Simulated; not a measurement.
## Collinear magnetic orders of Gd2O3

Wanted: the moments of Gd2O3 and the energy of each order that was tried.

Calculated with an electronic-structure code; PBEsol with U = 6 eV on Gd f; plane-wave spin-polarised DFT, collinear, default PAW files, self-consistent single point.

## Step 1: Set-up

Symmetry: P-3m1, No. 164, trigonal system. The conventional cell has a = 3.729 Å, b = 3.729 Å, c = 5.894 Å, α = 90.00°, β = 90.00°, γ = 120.00°. Nearest to Gd lie 7 O at 2.24 to 2.60 Å. Nearest to O lie 6 Gd at 2.60 Å. O has 4 Gd at 2.24 to 2.34 Å nearest. Farther neighbours and most contacts between anions are not listed.

## Step 2: Start 1: ferro ++

The first start has every moment pointing the same way.

The input, input.yaml:

```yaml
crystal:
  lattice:
    - [3.7285259174, 0.0, 0.0]
    - [-1.8642629587, 3.2289981632, 0.0]
    - [0.0, 0.0, 5.89412876]
  atoms:
    - { symbol: Gd, position: [0.66666667, 0.33333333, 0.75212325], spin: 7.0 }
    - { symbol: Gd, position: [0.33333333, 0.66666667, 0.24787675], spin: 7.0 }
    - { symbol: O, position: [0.0, 0.0, 0.0] }
    - { symbol: O, position: [0.66666667, 0.33333333, 0.35431087] }
    - { symbol: O, position: [0.33333333, 0.66666667, 0.64568913] }
magnetization:
  spin_polarized: true
kpoints:
  mp_grid: { grid: [8, 8, 6] }
hamiltonian:
  xc: pbesol
  hubbard:
    sites: [{ species: Gd, l: f, u_eff: 6.0 }]
    projectors: ortho-atomic
scf:
  occupations: { method: fermi_dirac, width: 0.05 }
  lower_state_search: "off"
checkpoint:
  write: ground.run
  compress: false
  write_wavefunctions: false
  write_every: 100000
```

The run is started by

```sh
> dft run input.yaml --threads 4 --pin off --max-ram 8192MiB --backend cpu --events-out ev --progress --plain --runs-dir out
```

Numbers of over 12 decimals in the logs are rounded to 6 here.

Log:

```text
Engine: dft, aarch64-unknown-linux-gnu
Pseudopotentials: kind: paw
Pseudopotential: Gd, paw, valence charge 18, recommended cutoff 420 eV (normal), Gd.paw
Pseudopotential: O, paw, valence charge 6, recommended cutoff 420 eV (normal), O.paw
Functional definition: PBEsol
  exchange = pbesol_x
  correlation = pbesol_c
Crystal: 5 atoms, lattice volume = 70.962 Å³
Basis set: ecut = 420 eV, 1387 PW (Γ)
Bands: 41, of which v1, the nominal top of the filled ones, is band 27 counted from 1 (26 counted from 0)
Symmetry: 12 space group operations
Space group: P-3m1 (ITA 164), of the structure as read, at distance tolerance 4.1e-5 Å
Magnetic group: BNS 164.85 (UNI 1315), of the structure as read, at distance tolerance 4.1e-5 Å
k-points: 50 of 384
Non-local potential: Gd, projectors of the file, l = 0: 3, l = 1: 2, l = 2: 2, l = 3: 3
Non-local potential: O, projectors of the file, l = 0: 2, l = 1: 2, l = 2: 1
PAW form: soft (Blöchl's): semilocal exchange-correlation on the pseudo side does not see the compensation charge
PAW frozen core: Gd, regenerated for the run's functional, and the local potential with it (the file was generated under x = pbe(κ = 0.804, μ = 0.219515), c = pbe(β = 0.066725))
PAW frozen core: O, regenerated for the run's functional, and the local potential with it (the file was generated under x = pbe(κ = 0.804, μ = 0.219515), c = pbe(β = 0.066725))
PAW one-centre angular grid: Gd, 590 points (default); XC on 64 Gauss nodes
PAW one-centre angular grid: O, 110 points (default); XC on 64 Gauss nodes
Initial density: superposition of atomic densities (chi_scale 0.1, normalization cell, long waves kept (reshape's long-wave potential 0.03 eV rms))
Starting moments: Σ|m| = 14 μB on 2 of 5 sites
Initial wavefunctions: pseudopotential atomic-orbital guess
Functional: x = pbesol(κ = 0.804, μ = 0.123457), c = pbesol(β = 0.046)
SCF iter   1: F=—  HF=-20141.144643 eV  |F-HF|=—  |Δ(HF+E_count)|=         —  Δρ=2.69e-1 (↑2.51e-1 ↓2.69e-1)  dr2=2.66e0  dr2_m=4.31e1  M=14.000 μB ∫|m|=14.689 μB  β_m=1.00  ethr=3.10e-3  ⟨swp⟩=5.8  Hψ=14177  notcnv=0
preconditioner: auto → Resta (q_TF=auto, 2.607 Å⁻¹)  ε∞=6.2  [insulator: Δε(μ)=2.809 eV  Ē_g=13.701 eV  σ=0.050 eV  W_gap=1.00  n_scr=22 (ndim 8)  ℏωp=31.2 eV  f_vac=0.000  D(μ)=0.00/eV (n_scr^D=0)  ε∞_Penn≈6.2]
spin=Collinear: Resta preconditioning applied to the charge; magnetization (m = ρ↑ − ρ↓) channel mixes plain (no charge-response kernel on spin).
SCF iter   2: F=—  HF=-20133.444173 eV  |F-HF|=—  |Δ(HF+E_count)|=    7.70e0  Δρ=3.36e-2 (↑2.55e-2 ↓3.36e-2)  dr2=7.70e-1  dr2_m=2.66e-1  M=14.000 μB ∫|m|=14.366 μB  β_m=1.00  ethr=3.10e-3  ⟨swp⟩=2.5  Hψ=8838  notcnv=0  defer=363
SCF iter   3: F=—  HF=-20140.627756 eV  |F-HF|=—  |Δ(HF+E_count)|=    7.18e0  Δρ=1.36e-2 (↑1.36e-2 ↓9.59e-3)  dr2=3.19e-1  dr2_m=7.45e-3  M=14.000 μB ∫|m|=14.262 μB  β_m=1.00  ethr=1.43e-3  ⟨swp⟩=2.4  Hψ=7080  notcnv=0  defer=363
SCF iter   4: F=—  HF=-20144.421015 eV  |F-HF|=—  |Δ(HF+E_count)|=    3.79e0  Δρ=4.31e-3 (↑4.31e-3 ↓3.06e-3)  dr2=4.36e-2  dr2_m=2.34e-3  M=14.000 μB ∫|m|=14.244 μB  β_m=0.30  ethr=5.91e-4  ⟨swp⟩=3.1  Hψ=9028  notcnv=0  defer=360
SCF iter   5: F=—  HF=-20146.130362 eV  |F-HF|=—  |Δ(HF+E_count)|=    1.71e0  Δρ=3.75e-3 (↑3.75e-3 ↓2.73e-3)  dr2=1.11e-2  dr2_m=3.11e-3  M=14.000 μB ∫|m|=14.239 μB  β_m=0.30  ethr=8.08e-5  ⟨swp⟩=2.7  Hψ=8558  notcnv=0  defer=279
SCF iter   6: F=—  HF=-20146.930848 eV  |F-HF|=—  |Δ(HF+E_count)|=   8.00e-1  Δρ=2.66e-3 (↑2.66e-3 ↓2.55e-3)  dr2=2.95e-3  dr2_m=3.15e-3  M=14.000 μB ∫|m|=14.236 μB  β_m=0.30  ethr=2.06e-5  ⟨swp⟩=2.5  Hψ=8193  notcnv=0  defer=250
SCF iter   7: F=—  HF=-20147.325292 eV  |F-HF|=—  |Δ(HF+E_count)|=   3.94e-1  Δρ=2.22e-3 (↑1.87e-3 ↓2.22e-3)  dr2=4.07e-4  dr2_m=2.65e-3  M=14.000 μB ∫|m|=14.234 μB  β_m=0.30  ethr=5.46e-6  ⟨swp⟩=2.5  Hψ=8097  notcnv=0  defer=246
SCF iter   8: F=—  HF=-20147.519554 eV  |F-HF|=—  |Δ(HF+E_count)|=   1.94e-1  Δρ=2.01e-3 (↑1.57e-3 ↓2.01e-3)  dr2=2.47e-4  dr2_m=2.04e-3  M=14.000 μB ∫|m|=14.232 μB  β_m=0.30  ethr=7.55e-7  ⟨swp⟩=2.0  Hψ=7479  notcnv=0  defer=242
SCF iter   9: F=—  HF=-20147.616810 eV  |F-HF|=—  |Δ(HF+E_count)|=   9.73e-2  Δρ=1.62e-3 (↑1.62e-3 ↓1.53e-3)  dr2=2.41e-5  dr2_m=1.61e-3  M=14.000 μB ∫|m|=14.232 μB  β_m=0.30  ethr=4.58e-7  ⟨swp⟩=2.0  Hψ=7466  notcnv=0  defer=242
SCF iter  10: F=—  HF=-20147.665332 eV  |F-HF|=—  |Δ(HF+E_count)|=   4.85e-2  Δρ=1.29e-3 (↑1.28e-3 ↓1.29e-3)  dr2=6.83e-6  dr2_m=1.07e-3  M=14.000 μB ∫|m|=14.231 μB  β_m=0.30  ethr=4.47e-8  ⟨swp⟩=3.5  Hψ=9672  notcnv=0  defer=242
SCF iter  11: F=—  HF=-20147.689716 eV  |F-HF|=—  |Δ(HF+E_count)|=   2.44e-2  Δρ=1.16e-3 (↑1.16e-3 ↓9.99e-4)  dr2=2.16e-5  dr2_m=7.59e-4  M=14.000 μB ∫|m|=14.231 μB  β_m=0.30  ethr=1.26e-8  ⟨swp⟩=3.5  Hψ=10015  notcnv=0  defer=242
SCF iter  12: F=—  HF=-20147.701900 eV  |F-HF|=—  |Δ(HF+E_count)|=   1.22e-2  Δρ=8.73e-4 (↑8.73e-4 ↓8.14e-4)  dr2=2.86e-6  dr2_m=4.63e-4  M=14.000 μB ∫|m|=14.231 μB  β_m=0.30  ethr=1.26e-8  ⟨swp⟩=3.6  Hψ=8792  notcnv=0  defer=242
SCF iter  13: F=—  HF=-20147.708054 eV  |F-HF|=—  |Δ(HF+E_count)|=   6.15e-3  Δρ=7.09e-4 (↑7.09e-4 ↓6.38e-4)  dr2=4.01e-6  dr2_m=2.95e-4  M=14.000 μB ∫|m|=14.231 μB  β_m=0.30  ethr=5.30e-9  ⟨swp⟩=3.2  Hψ=8769  notcnv=0  defer=242
SCF iter  14: F=—  HF=-20147.711137 eV  |F-HF|=—  |Δ(HF+E_count)|=   3.08e-3  Δρ=5.40e-4 (↑5.40e-4 ↓5.09e-4)  dr2=9.18e-7  dr2_m=1.79e-4  M=14.000 μB ∫|m|=14.231 μB  β_m=0.30  ethr=5.30e-9  ⟨swp⟩=2.1  Hψ=6650  notcnv=0  defer=242
SCF iter  15: F=—  HF=-20147.712687 eV  |F-HF|=—  |Δ(HF+E_count)|=   1.55e-3  Δρ=4.04e-4 (↑4.02e-4 ↓4.04e-4)  dr2=1.69e-8  dr2_m=1.06e-4  M=14.000 μB ∫|m|=14.231 μB  β_m=0.30  ethr=1.85e-10  ⟨swp⟩=1.9  Hψ=14972  notcnv=0
Mixer restart at iter 15: flushing history
spin-set hold released at iteration 15 (site moments contracting): the magnetisation degrees of freedom join the quasi-Newton model from the next iteration; the mixer history was flushed
SCF iter  16: F=—  HF=-20147.713464 eV  |F-HF|=—  |Δ(HF+E_count)|=   7.77e-4  Δρ=3.16e-4 (↑3.05e-4 ↓3.16e-4)  dr2=5.60e-8  dr2_m=6.26e-5  M=14.000 μB ∫|m|=14.231 μB  β_m=0.65  ethr=3.13e-11  ⟨swp⟩=5.0  Hψ=13854  notcnv=0
SCF iter  17: F=—  HF=-20147.714257 eV  |F-HF|=—  |Δ(HF+E_count)|=   7.92e-4  Δρ=6.84e-5 (↑6.84e-5 ↓3.17e-5)  dr2=9.70e-7  dr2_m=1.57e-6  M=14.000 μB ∫|m|=14.232 μB  β_m=0.68  ethr=3.13e-11  ⟨swp⟩=5.0  Hψ=15187  notcnv=0
SCF iter  18: F=—  HF=-20147.714256 eV  |F-HF|=—  |Δ(HF+E_count)|=   1.76e-7  Δρ=2.03e-5 (↑1.60e-5 ↓2.03e-5)  dr2=1.19e-7  dr2_m=1.81e-7  M=14.000 μB ∫|m|=14.232 μB  β_m=0.70  ethr=3.13e-11  ⟨swp⟩=4.2  Hψ=11096  notcnv=0  defer=242
SCF iter  19: F=-20147.714256 eV  HF=-20147.714256 eV  |F-HF|=4.74e-8  |Δ(HF+E_count)|=   3.87e-8  Δρ=9.46e-6 (↑9.46e-6 ↓7.36e-6)  dr2=6.43e-8  dr2_m=3.00e-8  M=14.000 μB ∫|m|=14.232 μB  ethr=3.13e-11  ⟨swp⟩=4.0  Hψ=11017  notcnv=0
SCF 1 converged in 19 iterations: F = -20147.714256 eV  dr2 = 6.43e-8
  greatest PAW one-centre occupation: 0.999 electrons in one spin orbital (limit 2), on the Gd atom at site 1 (counted from 0), in its partial waves of l = 0
SCF converged after 19 iterations
Magnetization: 14.0000 μB (34.0000 up, 20.0000 down)
Absolute magnetization: 14.2317 μB (∫|ρ↑−ρ↓|, with the PAW one-centre terms)
Spin contamination: 0.0157 ħ² per cell (⟨S²⟩ above its minimum at these occupations)
Per-site moments (μB) at R_I (Å): [(6.829941, 0.924913), (6.829941, 0.924913), (-0.033660, 1.073177), (-0.035134, 0.924913), (-0.035134, 0.924913)]
Free energy (F): -20147.714256 eV
Harris-Foulkes:  -20147.714256 eV  (|F-HF|=4.74e-8)
Internal energy: -20147.714256 eV  (E = F + TS)
E sigma→0 (E₀):  -20147.714256 eV
Fermi energy:    13.699910 eV
--- Per-component energies (eV) ---
  E_band       = 43.792964
  E_kinetic    = 1337.664775
  E_local      = -4535.958589  (includes V_loc(G=0)·N_el)
  E_nonlocal   = 721.798052
  E_hartree    = 1834.383915
  E_xc         = -687.404255
  E_vxc        = -792.499997  (∫ρ·V_xc dr)
  E_hubbard    = 0.430632  (on-site DFT+U / exact-exchange correction)
  E_vhub       = -41.477047  (the Hubbard potential's part of the band-sum identity)
  E_paw        = -13147.420482  (= ΣΔE_a)
  E_vpaw       = -314.513698  (= ΣTr[D̂ρ^β])
  E_aug_tail   = 0.007274  (compensation charges beyond the density's cutoff)
  E_ewald      = -5672.643784
  E_core_change = 1.428205  (= ΣΔE_core)
  E_smearing   = -0.000000  (= −TS)
  E_closure    = -0.000000  (closes the sum)
  Σ components = -20147.714256   (vs F -20147.714256, Δ=0.00e0)
Occupation matrices written to <dir>
```

Wall time 7.8 s (4 threads of Arm Neoverse V2, shared host); peak memory 0.55 GiB; 29 s of CPU time.

The column dr2 measures how far the density is from self-consistency, as an energy; F and HF (Harris–Foulkes) agree once it is small.

Site moment by atom:

```csv
atom,site moment (μB)
Gd1,6.83
Gd2,6.83
O3,-0.03
O4,-0.04
O5,-0.04
```

The run ends ferromagnetic, with moments up to 6.83 μB.

## Step 3: Order 2, typed as antiferro +−

Now an order with opposed moments, at the same cutoff and smearing.

input.yaml, as its differences from that of step 2:

```diff
@@ -7,3 +7,3 @@
     - { symbol: Gd, position: [0.66666667, 0.33333333, 0.75212325], spin: 7.0 }
-    - { symbol: Gd, position: [0.33333333, 0.66666667, 0.24787675], spin: 7.0 }
+    - { symbol: Gd, position: [0.33333333, 0.66666667, 0.24787675], spin: -7.0 }
     - { symbol: O, position: [0.0, 0.0, 0.0] }
@@ -28 +28,6 @@
   write_every: 100000
+output:
+  write_density: true
+  write_potential: true
+  elf: true
+  volumetric_format: npy
```

Log:

```text
[...]
Crystal: 5 atoms, lattice volume = 70.962 Å³
Basis set: ecut = 420 eV, 1387 PW (Γ)
Bands: 41, of which v1, the nominal top of the filled ones, is band 27 counted from 1 (26 counted from 0)
Symmetry: 6 space group operations
[...]
k-points: 50 of 384 (time reversal used)
[...]
Starting moments: Σ|m| = 14 μB on 2 of 5 sites
Starting magnetic order: antiferromagnet; an inversion exchanges its spin sublattices: spin-degenerate at every k-point
[...]
SCF iter   1: F=—  HF=-20141.471725 eV  |F-HF|=—  |Δ(HF+E_count)|=         —  Δρ=2.60e-1 (↑2.60e-1 ↓2.60e-1)  dr2=2.71e0  dr2_m=4.31e1  M=0.000 μB ∫|m|=14.511 μB  β_m=1.00  ethr=3.10e-3  ⟨swp⟩=5.9  Hψ=14702  notcnv=0  defer=4
[...]
SCF iter  19: F=-20147.717289 eV  HF=-20147.717289 eV  |F-HF|=5.49e-8  |Δ(HF+E_count)|=   4.74e-8  Δρ=3.71e-6 (↑3.71e-6 ↓3.71e-6)  dr2=2.31e-8  dr2_m=1.60e-9  M=0.000 μB ∫|m|=14.168 μB  ethr=2.29e-11  ⟨swp⟩=5.0  Hψ=14078  notcnv=0
SCF 1 converged in 19 iterations: F = -20147.717289 eV  dr2 = 2.31e-8
[...]
SCF converged after 19 iterations
Magnetization: 0.0000 μB (27.0000 up, 27.0000 down)
Absolute magnetization: 14.1683 μB (∫|ρ↑−ρ↓|, with the PAW one-centre terms)
[...]
Per-site moments (μB) at R_I (Å): [(6.830126, 0.924913), (-6.830126, 0.924913), (2.714515588007838e-9, 1.073177), (0.020177, 0.924913), (-0.020177, 0.924913)]
Free energy (F): -20147.717289 eV
[...]
Internal energy: -20147.717289 eV  (E = F + TS)
E sigma→0 (E₀):  -20147.717289 eV
Fermi energy:    13.728514 eV
[...]
--- Band table (eV; the first three rows and the last of 100) ---
  k-point 0 ↑: bands = [... 23 lower, 9.6349, 11.3037, 11.3037, 11.7240, 15.9898, 16.5989, 16.5989, 16.7469, ... 10 higher]
  k-point 1 ↑: bands = [... 23 lower, 9.8733, 11.3038, 11.3038, 11.5080, 16.3111, 16.7022, 16.7022, 16.8214, ... 10 higher]
  k-point 2 ↑: bands = [... 23 lower, 10.2205, 11.0732, 11.3105, 11.3105, 16.9132, 16.9280, 16.9280, 17.0984, ... 10 higher]
  k-point 49 ↓: bands = [... 23 lower, 10.6431, 10.8561, 11.1637, 11.2261, 16.3931, 17.0972, 17.4604, 17.6541, ... 10 higher]
Occupation matrices written to <dir>
```

Elapsed: 16 s, on 4 threads; peak memory 0.54 GiB.

Site moment by atom:

```csv
atom,site moment (μB)
Gd1,6.83
Gd2,-6.83
O3,0.00
O4,0.02
O5,-0.02
```

The run ends antiferromagnetic, with moments up to 6.83 μB, 0.606 meV an atom below the first run in free energy.

Spin density in the ac plane at fractional y = 0.333, with atoms of Gd and O within 0.2 Å of it.

Ten even steps from '_' (0 e/Å³) to '@' (13 e/Å³), each cell a mean:
```
____________________________
____________________________
____________________________
________________::==--..____
______________..++@@##--____
______________..**@@%%--____
________________--++==..____
__________________....______
____________________________
____________________________
____________________________
____________________________
____________________________
____________________________
____________________________
____________________________
____________________________
____________________________
____________________________
____________________________
____________________________
____________________________
```
Columns run along a (3.7 Å), rows up along c (5.9 Å). Atoms in or near the plane, at fractional coordinates: Gd at (0.67, 0.75), O at (0.67, 0.35).

Valence density in the ac plane at fractional y = 0.333, with atoms of Gd and O within 0.2 Å of it. It is the smooth field of the valence electrons, not physical close to the nuclei.

Values in e/Å³, 22 rows by 14 columns, each cell a mean:
```
 0  0  0  0  0  0  0  0  0  0  0  0  0  0
 0  0  0  0  0  0  0  0  1  1  1  1  0  0
 0  0  0  0  0  0  0  1  2  3  3  2  1  0
 0  0  0  0  0  0  1  3  6  8  7  4  2  1
 0  0  0  0  0  0  2  5  9 12 11  6  2  1
 0  0  0  0  0  0  2  5 10 12 11  7  3  1
 0  0  0  0  0  0  1  3  7  9  8  4  2  1
 0  0  0  0  0  0  1  1  3  4  4  2  1  0
 0  0  0  0  0  0  0  0  1  1  1  1  0  0
 0  0  0  0  0  0  0  0  0  0  0  0  0  0
 0  0  0  0  0  0  0  0  0  1  1  0  0  0
 0  0  0  0  0  0  0  1  1  2  2  1  0  0
 0  0  0  0  0  0  1  1  3  5  4  2  1  0
 0  0  0  0  0  0  1  2  5  7  6  3  1  0
 0  0  0  0  0  0  1  2  5  6  6  3  1  0
 0  0  0  0  0  0  1  1  3  4  3  2  1  0
 0  0  0  0  0  0  0  0  1  1  1  1  0  0
 0  0  0  0  0  0  0  0  0  0  0  0  0  0
 0  0  0  0  0  0  0  0  0  0  0  0  0  0
 0  0  0  0  0  0  0  0  0  0  0  0  0  0
 0  0  0  0  0  0  0  0  0  0  0  0  0  0
 0  0  0  0  0  0  0  0  0  0  0  0  0  0
```
Columns run along a (3.7 Å), rows up along c (5.9 Å). Atoms in or near the plane, at fractional coordinates: Gd at (0.67, 0.75), O at (0.67, 0.35).

ELF in the ac plane at fractional y = 0.333, with atoms of Gd and O within 0.2 Å of it. It is the smooth field of the valence electrons, not physical close to the nuclei.

Ten even steps from '0' (0.04) to '9' (0.83), each cell a mean:
```
34553100222100
13331013677420
01110037999851
00000269999983
00100289846995
01221279735995
13541269989983
14652137999851
14652013566410
12431000121100
01110013455420
00000158999963
00000279988984
00000379746995
01221279857984
12432158999972
13432136999841
02221013676410
00110001233100
01111000000000
23332100000001
35554200000001
```
Columns run along a (3.7 Å), rows up along c (5.9 Å). Atoms in or near the plane, at fractional coordinates: Gd at (0.67, 0.75), O at (0.67, 0.35).

## Step 4: Run 3 (antiferro q=(0,0,1/2) +−+−)

Wavevectors q are in fractions of the reciprocal vectors of the first cell as typed.

The cell is doubled to 10 atoms to hold this order.

input.yaml, the sections that differ from step 3:

```yaml
crystal:
  lattice:
    - [3.7285259174, 0.0, 0.0]
    - [-1.8642629587, 3.2289981632, 0.0]
    - [0.0, 0.0, 11.78825752]
  atoms:
    - { symbol: Gd, position: [0.66666667, 0.33333333, 0.376061625], spin: 7.0 }
    - { symbol: Gd, position: [0.66666667, 0.33333333, 0.876061625], spin: -7.0 }
    - { symbol: Gd, position: [0.33333333, 0.66666667, 0.123938375], spin: 7.0 }
    - { symbol: Gd, position: [0.33333333, 0.66666667, 0.623938375], spin: -7.0 }
    - { symbol: O, position: [0.0, 0.0, 0.0] }
    - { symbol: O, position: [0.0, 0.0, 0.5] }
    - { symbol: O, position: [0.66666667, 0.33333333, 0.177155435] }
    - { symbol: O, position: [0.66666667, 0.33333333, 0.677155435] }
    - { symbol: O, position: [0.33333333, 0.66666667, 0.322844565] }
    - { symbol: O, position: [0.33333333, 0.66666667, 0.822844565] }
kpoints:
  mp_grid: { grid: [8, 8, 3] }
# magnetization, hamiltonian, scf, checkpoint: as in step 3
# output: removed
```

Log:

```text
[...]
Crystal: 10 atoms, lattice volume = 141.924 Å³
Basis set: ecut = 420 eV, 2799 PW (Γ)
Bands: 82, of which v1, the nominal top of the filled ones, is band 54 counted from 1 (53 counted from 0)
Symmetry: 12 space group operations
[...]
k-points: 25 of 192
[...]
Starting moments: Σ|m| = 28 μB on 4 of 10 sites
[...]
Free energy (F): -40295.430269 eV
[...]
Internal energy: -40295.430269 eV  (E = F + TS)
E sigma→0 (E₀):  -40295.430269 eV
Fermi energy:    13.719024 eV
[...]
Occupation matrices written to <dir>
[key lines of the parts left out:]
SCF converged after 20 iterations
Magnetization: 0.0000 μB (54.0000 up, 54.0000 down)
```

It took 10 s on 4 threads; peak memory 0.89 GiB.

Site moment by atom:

```csv
atom,site moment (μB)
Gd1,6.83
Gd2,-6.83
Gd3,6.83
Gd4,-6.83
O5,0.00
O6,0.00
O7,-0.04
O8,0.04
O9,-0.04
O10,0.04
```

The run ends antiferromagnetic, with moments up to 6.83 μB, 0.176 meV an atom below the first run in free energy.

[end of part 1 of 2]

[Logs and program files are shortened in this print: banners, set-up blocks, solver, clock and traceback lines can be left out without a mark of their own.]

[Logs are printed without paths, hosts, clocks, repeated set-up lines and the standing remarks that a program may print on its own settings, such as how far it seeks lower states.]

[Hosts, paths, dates, database ids (printed as entryN), source tags and the programs' standing remarks are cut or masked in the printed files.]

[Where a cell is said to come from a database of computed structures, the database is the Materials Project.]
